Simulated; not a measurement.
In doubt: one-shot GW on d or f shells is unsure (in some of the runs), so the values of those runs are not to be relied on; a part-filled 4f shell, where there is one, can sit in one of many states (in some of the runs), so energies may not be the lowest and differences between runs may mislead; derivatives with an open 4f shell can jump between states (in some of the runs), which bears on forces and vibrations.

Consider BaNaCeNbO6 (F-43m).

```
Na Ba Ce Nb O
1.0
     0.00000    4.26253    4.26253
     4.26253    0.00000    4.26253
     4.26253    4.26253    0.00000
Na Ba Ce Nb O
1 1 1 1 6
Direct
  0.25000 0.25000 0.25000
  0.75000 0.75000 0.75000
  0.00000 0.00000 0.00000
  0.50000 0.50000 0.50000
  0.73710 0.26290 0.26290
  0.26290 0.73710 0.73710
  0.73710 0.73710 0.26290
  0.26290 0.26290 0.73710
  0.26290 0.73710 0.26290
  0.73710 0.26290 0.73710
```

The cell and positions are those that the Materials Project relaxed with its own functionals (PBE, PBE+U or r2SCAN), kept fixed. In the band run's own cell and settings the largest force is 0.41 eV/Å. Spin-orbit coupling is left out unless a run names it.

Gaps computed with an electronic-structure code without a self-energy: PBEsol 2.03 eV, PBE 2.02 eV, PBE+SOC 1.94 eV, HSE06 3.79 eV and DDH-PBE0 3.81 eV.

Q: What gap should G0W0 on PBE give (4×4×4 mesh, 849 empty bands, screening to 180 eV, PAW set soft_1 files)?

About 4.32 eV: on its mesh the run moves the gap from 2.02 eV by +2.30 eV. Among the scalar-relativistic levels given, DDH-PBE0 is nearest (−0.51 eV). Spin-orbit coupling is not in that value; its −0.08 eV at the PBE level would bring it to about 4.24 eV. Bands and cutoff are finite, so the gap is not at the basis limit. The miss can reach some tenths of an eV and take either sign; the mesh is an error of its own. Empty 4f levels lie among the conduction bands. Their place in the start is unsure; it enters the screening, and the edge itself where they lie low. The runs have no spin polarisation. For a closed low-spin shell that is the natural state; where a d or f shell is open it is a constraint, and the gap is then not the crystal's own. The compound holds f electrons or empty f levels, where one-shot G0W0 is unsure. The many-body steps are scalar-relativistic: spin-orbit coupling is not in them. The program marks a band-edge row as in doubt, so the gap is less sure than its digits.

Measured cost of this study's runs, whether or not they are used above (BaNaCeNbO6, 10 atoms, cutoff 420 eV), all on 1 × NVIDIA H100 80GB HBM3 (shared by up to 6 runs) with 2 threads of AMD EPYC 7R13 (Zen 3), shared host:

| run | level | k-mesh | empty bands | screening cutoff | frequencies | wall time |
| --- | --- | --- | --- | --- | --- | --- |
| SCF and bands | PBE | 6×6×6 | – | – | – | 14 s |
| G0W0 | PBE | 4×4×4 | 849 | 180 eV | contour deformation | 51 s |
| SCF and bands | HSE06 | 4×4×4 | – | – | – | 48 s |
| SCF and bands | PBE, spin-orbit | 6×6×6 | – | – | – | 14 s |
| SCF and bands | PBEsol | 6×6×6 | – | – | – | 6.4 s |
| SCF and bands | dielectric-dependent PBE0 | 4×4×4 | – | – | – | 80 s |

[Paths, hosts, dates, memory and timing lines, banners, echoed tables and standing remarks are left out of the program output.]

[Logs are printed without paths, hosts, clocks, repeated set-up lines and the standing remarks that a program may print on its own settings, such as how far it seeks lower states.]

[Runs of the session that timed out or met a known fault of the program may be left out.]

[Cells called generated may have been cut or substituted from an entry of the Crystallography Open Database or the Materials Project.]

[Hosts, paths, dates, database ids (printed as entryN), source tags and the programs' standing remarks are cut or masked in the printed files.]
